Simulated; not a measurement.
# Charge state +1 of Br_O in Al2O3 (R-3c), part 2 of 2

One charge state (+1) of a substitutional impurity in Al2O3 (R-3c), run in a cell of 80 host atoms with 1 O taken out and 1 Br put in.

Plane-wave PAW DFT, PBEsol; relaxation and single points of a defect supercell at fixed charge in a uniform background.

So far: Set-up; Relaxing the atoms, PBEsol.

### Step 3. Levels and charges at this geometry

Level of this step: plane-wave PAW DFT, PBEsol; single point of a charged defect supercell on the structure relaxed with PBEsol.

Defect states can disperse in a cell of this size, so the energy is taken again at a 2×2×2 shifted mesh, on the relaxed structure. This run also reports how far each state near the gap is spread.

The sampling is now a 2×2×2 shifted mesh.

qp1.point/input.yaml reads:

```yaml
crystal:
  checkpoint: "../qp1.relax.run"
  host: checkpoint
total_charge: 1
basis:
  ecutwfc: 420
  xc_grid: 2
hamiltonian:
  xc: pbesol
kpoints:
  mp_grid: { grid: [2, 2, 2], shift: [0.5, 0.5, 0.5] }
scf:
  occupations: { method: fermi_dirac, width: 0.01 }
  max_iter: 100
output:
  forces: true
  eigenvalues: true
  charged_corrections:
    epsilon: [3.3, 3.3, 3.26]
    static_epsilon: [9.72, 9.72, 11.81]
    defect_position: [0.625, 0.278073, 0.471927]
  eigenstates: { localisation: true }
  populations: true
  band_densities: [{ bands: [v1, v1] }, { bands: [c1, c1] }]
  write_density: true
  write_potential: true
  volumetric_format: npy
checkpoint:
  read: "../qp1.relax.run"
  write: "../qp1.point.run"
  compress: false
  write_wavefunctions: false
  write_every: 100000
```

Launch:

```sh
dft run input.yaml --threads 8 --pin off --max-ram 22609MiB --backend cpu --events-out ev --progress --plain --runs-dir out
```

Numbers of over 12 decimals in the logs are rounded to 6 here.

What it wrote:

```text
[...]
Warning: the atoms were moved onto the symmetric positions of the space group found under crystal.symmetry.tolerance 1.0e-5 (fractional; [...]
Warning: checkpoint.read: the run can stay near the saved state's solution: 78 site(s) moved relative to the saved geometry (max |Δs| = 5.859e-6 fractional); [...]
crystal.checkpoint: the structure is that of <dir>, a `relax` run, at its step 6: its result, under pbesol at a charge of 1 e; 80 atoms read, 0 with a starting moment; crystal.structure_sha256 for this input is
[...]
Crystal: 80 atoms, lattice volume = 684.980 Å³
Basis set: ecut = 420 eV, 13367 PW (Γ), exchange–correlation on 144×144×144 points (8 copies of the dense FFT grid, shifted against one another)
Bands: 272, of which v1, the nominal top of the filled ones, is band 192 counted from 1 (191 counted from 0)
Symmetry: 2 space group operations
[...]
k-points: 3 of 8 (time reversal used)
[...]
iter 1 solved again at ethr=1.88e-7 eV; its pass at ethr=3.10e-3 eV (dr2=7.21e-4 eV) is discarded
[...]
SCF iter   6: F=-46011.319146 eV  HF=-46011.319146 eV  |F-HF|=2.91e-10  |Δ(HF+E_count)|=   6.28e-8  Δρ=1.34e-6  dr2=1.01e-8  ethr=2.60e-11  ⟨swp⟩=14.0  Hψ=7117  notcnv=0
SCF 1 converged in 6 iterations: F = -46011.319146 eV  dr2 = 1.01e-8
[...]
SCF converged after 6 iterations
Free energy (F): -46011.319146 eV
[...]
Internal energy: -46011.319146 eV  (E = F + TS)
E sigma→0 (E₀):  -46011.319146 eV
Fermi energy:    11.101058 eV
[...]
--- Forces (eV/Å), atoms counted from 1 ---
  atom   1  Al     0.00055504    -0.00021273     0.00541440
  atom   2  Al    -0.00783266    -0.00080593    -0.01116814
  [... 13 atoms left out ...]
  atom  16  O      0.00770133     0.00789952     0.00349218
  [... 1 atom left out ...]
  atom  18  O     -0.00742297     0.00621874    -0.00179953
  [... 22 atoms left out ...]
  atom  41  Al     0.00461428     0.00638032     0.01116814
  [... 7 atoms left out ...]
  atom  49  Br     0.00669192    -0.01159075    -0.00000000
  [... 3 atoms left out ...]
  atom  53  Al     0.00000410    -0.00158208    -0.00046861
  atom  54  Al     0.00136807    -0.00079460     0.00046861
  [... 2 atoms left out ...]
  atom  57  O     -0.00739499    -0.00721495     0.00245000
  atom  58  O     -0.00167410     0.00953785     0.00179953
  [... 21 atoms left out ...]
  atom  80  O     -0.01069184    -0.00271979    -0.00349218
  max |Σ_I F_I| component: 1.02e-6 eV/Å
[...]
F Makov-Payne    = n/a  (the rows are of the electrons' constant alone; dft place-levels tells what screens the charge)
[...]
--- Band table (eV) ---
[...]
[... further k-points left out ...]
--- Löwdin populations: 80 sites ---
  site symbol       q [e]
     0     Al      1.7192
     1     Al      1.8600
  [... 13 atoms left out ...]
    15      O      6.7776
  [... 1 atom left out ...]
    17      O      6.7772
  [... 22 atoms left out ...]
    40     Al      1.8600
  [... 7 atoms left out ...]
    48     Br      6.6124
  [... 3 atoms left out ...]
    52     Al      1.8138
    53     Al      1.8138
  [... 2 atoms left out ...]
    56      O      6.7762
    57      O      6.7772
  [... 21 atoms left out ...]
    79      O      6.7776
  spilling = 0.008221 (of n_electrons = 384.000000)
--- Band densities, each state counted as filled ---
  window                                       electrons  max residual (eV)  cut levels
  bands: [v1, v1]                               2.000000             1.4e-9           0
  bands: [c1, c1]                               2.000000             6.0e-5           0
```

It took 29 s on 8 threads of Arm Neoverse V2, shared host; peak memory 3 GiB; 3.6 min of CPU time.

Under PBEsol at a 2×2×2 shifted mesh the largest force component on this structure is 0.01 eV/Å.

States next to the filling edge at the first k-point, on the run's own zero (eigenstates.tsv). The participation number counts the atoms that a state is spread over, of 80; bands count from 0.

```tsv
spin	band	energy (eV)	occupation	participation	largest share on	share
both	186	7.565	2.00	41.3	O45	0.04
both	187	7.649	2.00	36.9	O10	0.07
both	188	7.653	2.00	42.7	O10	0.04
both	189	7.779	2.00	33.1	Br49	0.07
both	190	7.994	2.00	11.6	Br49	0.24
both	191	8.022	2.00	17.4	Br49	0.16
both	192	14.170	0.00	78.7	Al53	0.02
both	193	15.585	0.00	57.9	Br49	0.05
both	194	15.678	0.00	17.1	Br49	0.15
both	195	15.991	0.00	13.6	Br49	0.19
both	196	16.419	0.00	34.9	Br49	0.11
```

Under PBEsol at the first k-point of a 2×2×2 shifted mesh, the highest filled state is spread over 17 of 80 atoms, and the lowest empty one, 6.15 eV above it, is spread over 79 of 80 atoms.

Löwdin populations of the atoms near the centre, and their excess over far atoms of the same element, which can also hold differences between inequivalent host sites (the log counts sites from 0):

```tsv
atom	distance from the centre (Å)	electrons	excess
Br49	0.18	6.612	-
Al54	2.17	1.814	0.089
Al53	2.18	1.814	0.089
Al41	2.27	1.860	0.135
Al2	2.28	1.860	0.135
O80	2.54	6.778	0.001
O16	2.55	6.778	0.001
O58	2.68	6.777	0.001
```

Smooth density of the highest filled band in the ac plane at fractional y = 0.278, through the centre, with atoms of Al and O and Br within 0.45 Å of it.

Ten even steps from '_' (0.00 Å⁻³) to '@' (0.15 Å⁻³), each cell a mean:
```
__________________________________..--____________________
____________________________________::..__________________
__________________________________________________________
__________________________________________________________
__________________________________________________________
__________________________________________________________
__________________________________________________________
__________________________________________________________
__________________________________________________________
________________________________::--::..__________________
____________________....________--**##==..________..______
______..::__________::::______....==%%%%--______..::::____
____::----..__________..______::++==..--==..____....______
______..______________________..++@@%%::__________________
________________________________..==@@%%--..______________
____________________________________::==--..______________
________________________________________..________________
__________________________________________________________
__________________________________________________________
__________________________________________________________
__________________________________________________________
__________________________________________________________
__________________________________________________________
__________________________________::--____________________
```
Columns run along a (10.3 Å), rows up along c (10.3 Å). Atoms in or near the plane, at fractional coordinates: Al at (0.32, 0.32), O at (0.12, 0.47), Al at (0.33, 0.82), O at (0.37, 0.53), O at (0.13, 0.97), O at (0.87, 0.03), Br at (0.62, 0.45), Al at (0.82, 0.83), O at (0.88, 0.53), O at (0.63, 0.97).

Smooth density of the lowest empty band in the ac plane at fractional y = 0.278, through the centre, with atoms of Al and O and Br within 0.45 Å of it.

Values in units of 1e-2 Å⁻³, 13 rows by 16 columns, each cell a mean:
```
0.2 1.0 2.5 0.3 0.3 0.2 0.3 0.1 0.2 0.8 2.4 0.3 0.2 0.2 0.2 0.2
0.2 0.2 0.2 0.2 0.4 0.4 0.3 0.1 0.1 0.2 0.2 0.1 0.3 0.2 0.3 0.2
0.1 0.1 0.3 0.4 0.6 0.4 0.4 0.3 0.1 0.1 0.3 0.5 0.6 0.4 0.3 0.2
0.1 0.1 0.2 0.4 0.5 0.5 0.4 0.3 0.1 0.1 0.3 0.6 0.6 0.4 0.3 0.3
0.2 0.2 0.3 0.3 0.2 0.2 0.2 0.1 0.1 0.1 0.2 0.5 0.4 0.2 0.2 0.2
0.1 0.2 0.2 0.2 0.1 0.3 0.1 0.1 0.1 0.2 0.1 0.2 0.1 0.4 0.2 0.2
0.1 1.5 1.7 0.1 0.1 0.5 0.3 0.1 0.1 0.4 0.4 0.1 0.0 0.5 0.5 0.1
0.2 0.3 1.1 0.2 0.2 0.3 0.2 0.1 0.1 0.2 0.3 0.3 0.1 0.2 0.2 0.2
0.1 0.1 0.2 0.2 0.4 0.3 0.4 0.2 0.1 0.1 0.1 0.1 0.1 0.2 0.3 0.3
0.1 0.1 0.1 0.4 0.6 0.5 0.3 0.3 0.1 0.1 0.2 0.2 0.2 0.3 0.3 0.3
0.5 0.3 0.2 0.3 0.4 0.4 0.3 0.3 0.2 0.2 0.4 0.5 0.3 0.3 0.3 0.5
0.3 0.3 0.4 0.3 0.1 0.1 0.3 0.3 0.2 0.2 0.5 0.5 0.1 0.1 0.3 0.4
0.1 1.0 0.6 0.2 0.1 0.5 0.3 0.2 0.1 0.8 0.5 0.3 0.1 0.9 0.4 0.3
```
Columns run along a (10.3 Å), rows up along c (10.3 Å). Atoms in or near the plane, at fractional coordinates: Al at (0.32, 0.32), O at (0.12, 0.47), Al at (0.33, 0.82), O at (0.37, 0.53), O at (0.13, 0.97), O at (0.87, 0.03), Br at (0.62, 0.45), Al at (0.82, 0.83), O at (0.88, 0.53), O at (0.63, 0.97).

Valence density in the ac plane at fractional y = 0.278, through the centre, with atoms of Al and O and Br within 0.45 Å of it. It is the smooth field of the valence electrons, not physical close to the nuclei.

Ten steps, logarithmic in the rise over the least value, from '0' (0.0 e/Å³) to '9' (6.9 e/Å³), each cell a mean:
```
35899753357764346999633467653
23579863234554224688743245543
21245654212333222346543112332
32212333200122332112332101222
44321011111123344320011111223
45542000012222355531000122223
34543100011222245543100012222
22343210000111123443210001111
12222222211011122332222211111
23332223443211234432223443211
35664224677532345554324676422
36898533578753356566433588743
35899753367753345535543467753
23578863235543235555654335543
21245653212332213456654323332
22212332101122222234444321122
34431011111123343211222221123
45553100112223345421001122223
34554200012222244432000012232
22444310001111123332110001122
12233222211111112222222211111
23332223443211233332234543211
35664223566532246653235676422
36898533478753357986424688642
```
Columns run along a (10.3 Å), rows up along c (10.3 Å). Atoms in or near the plane, at fractional coordinates: Al at (0.32, 0.32), O at (0.12, 0.47), Al at (0.33, 0.82), O at (0.37, 0.53), O at (0.13, 0.97), O at (0.87, 0.03), Br at (0.62, 0.45), Al at (0.82, 0.83), O at (0.88, 0.53), O at (0.63, 0.97).

From the caveats of place-levels on the PBEsol run of this state at a 2×2×2 shifted mesh, each cut to its opening words:

- charge +1: it parts from the run at its places by a charge that spreads by about 3.8 Å along one vector (1.4 Å or more is wide), by its potential at epsilon [3.3, 3.3, [...]
- charge +1: its displacements don't fall off away from the defect: farther atoms stand 0.016 Å off the host's places

### Step 4. What came out

* charge: +1
* total moment: none, the run has no spin polarisation
* energy gained in the first finished relaxation of this state as set up: 10.13 eV, from the randomly displaced start
* largest displacement from the ideal sites: 0.41 Å
* neighbours of Br49: Al 2.19, Al 2.19, Al 2.31, Al 2.31, O 2.70, O 2.70, O 2.70, O 2.70, O 2.72, O 2.72 Å
* move of Br49 off its site: 0.18 Å
* highest filled state at the first k-point: spread over 17 of 80 atoms
* lowest empty state at the first k-point: 6.15 eV above it, spread over 79 of 80 atoms

What this shows: At charge +1 the cell relaxes by 10.13 eV from its start (a figure that depends in part on that start) in its first finished relaxation; after the last one (PBEsol) atoms stand up to 0.41 Å from the ideal sites; at the first k-point the highest filled state is spread over 17 of 80 atoms and the lowest empty one lies 6.15 eV above it. place-levels (PBEsol) holds charge +1 at 0 μB, and puts (+1/0) at 6.05 eV (with band filling) above the valence top, with a gap of 6.03 eV. The energy fell by 10.128 eV from the randomly displaced start; against the sites as typed, Al41 ends farthest off, by 0.41 Å, once the mean shift is taken out. Against a neutral run at the same places, place-levels reads the difference in charge as wide (3.81 Å where it is widest against the cell, wide from 1.36 Å); the carrier so read can be that of either run. Limits: PBEsol makes the gap too small and tends to spread out bound carriers.

[Logs are printed without paths, hosts, clocks, repeated set-up lines and the standing remarks that a program may print on its own settings, such as how far it seeks lower states.]

[Hosts, paths, dates, database ids (printed as entryN), source tags and the programs' standing remarks are cut or masked in the printed files.]

[A defect's name tells the site on which it was built; relaxed atoms can leave that site.]

[For some hosts the program warned that the k-mesh of the response run may be too coarse for force constants and the static dielectric constant; such warnings are not shown here.]
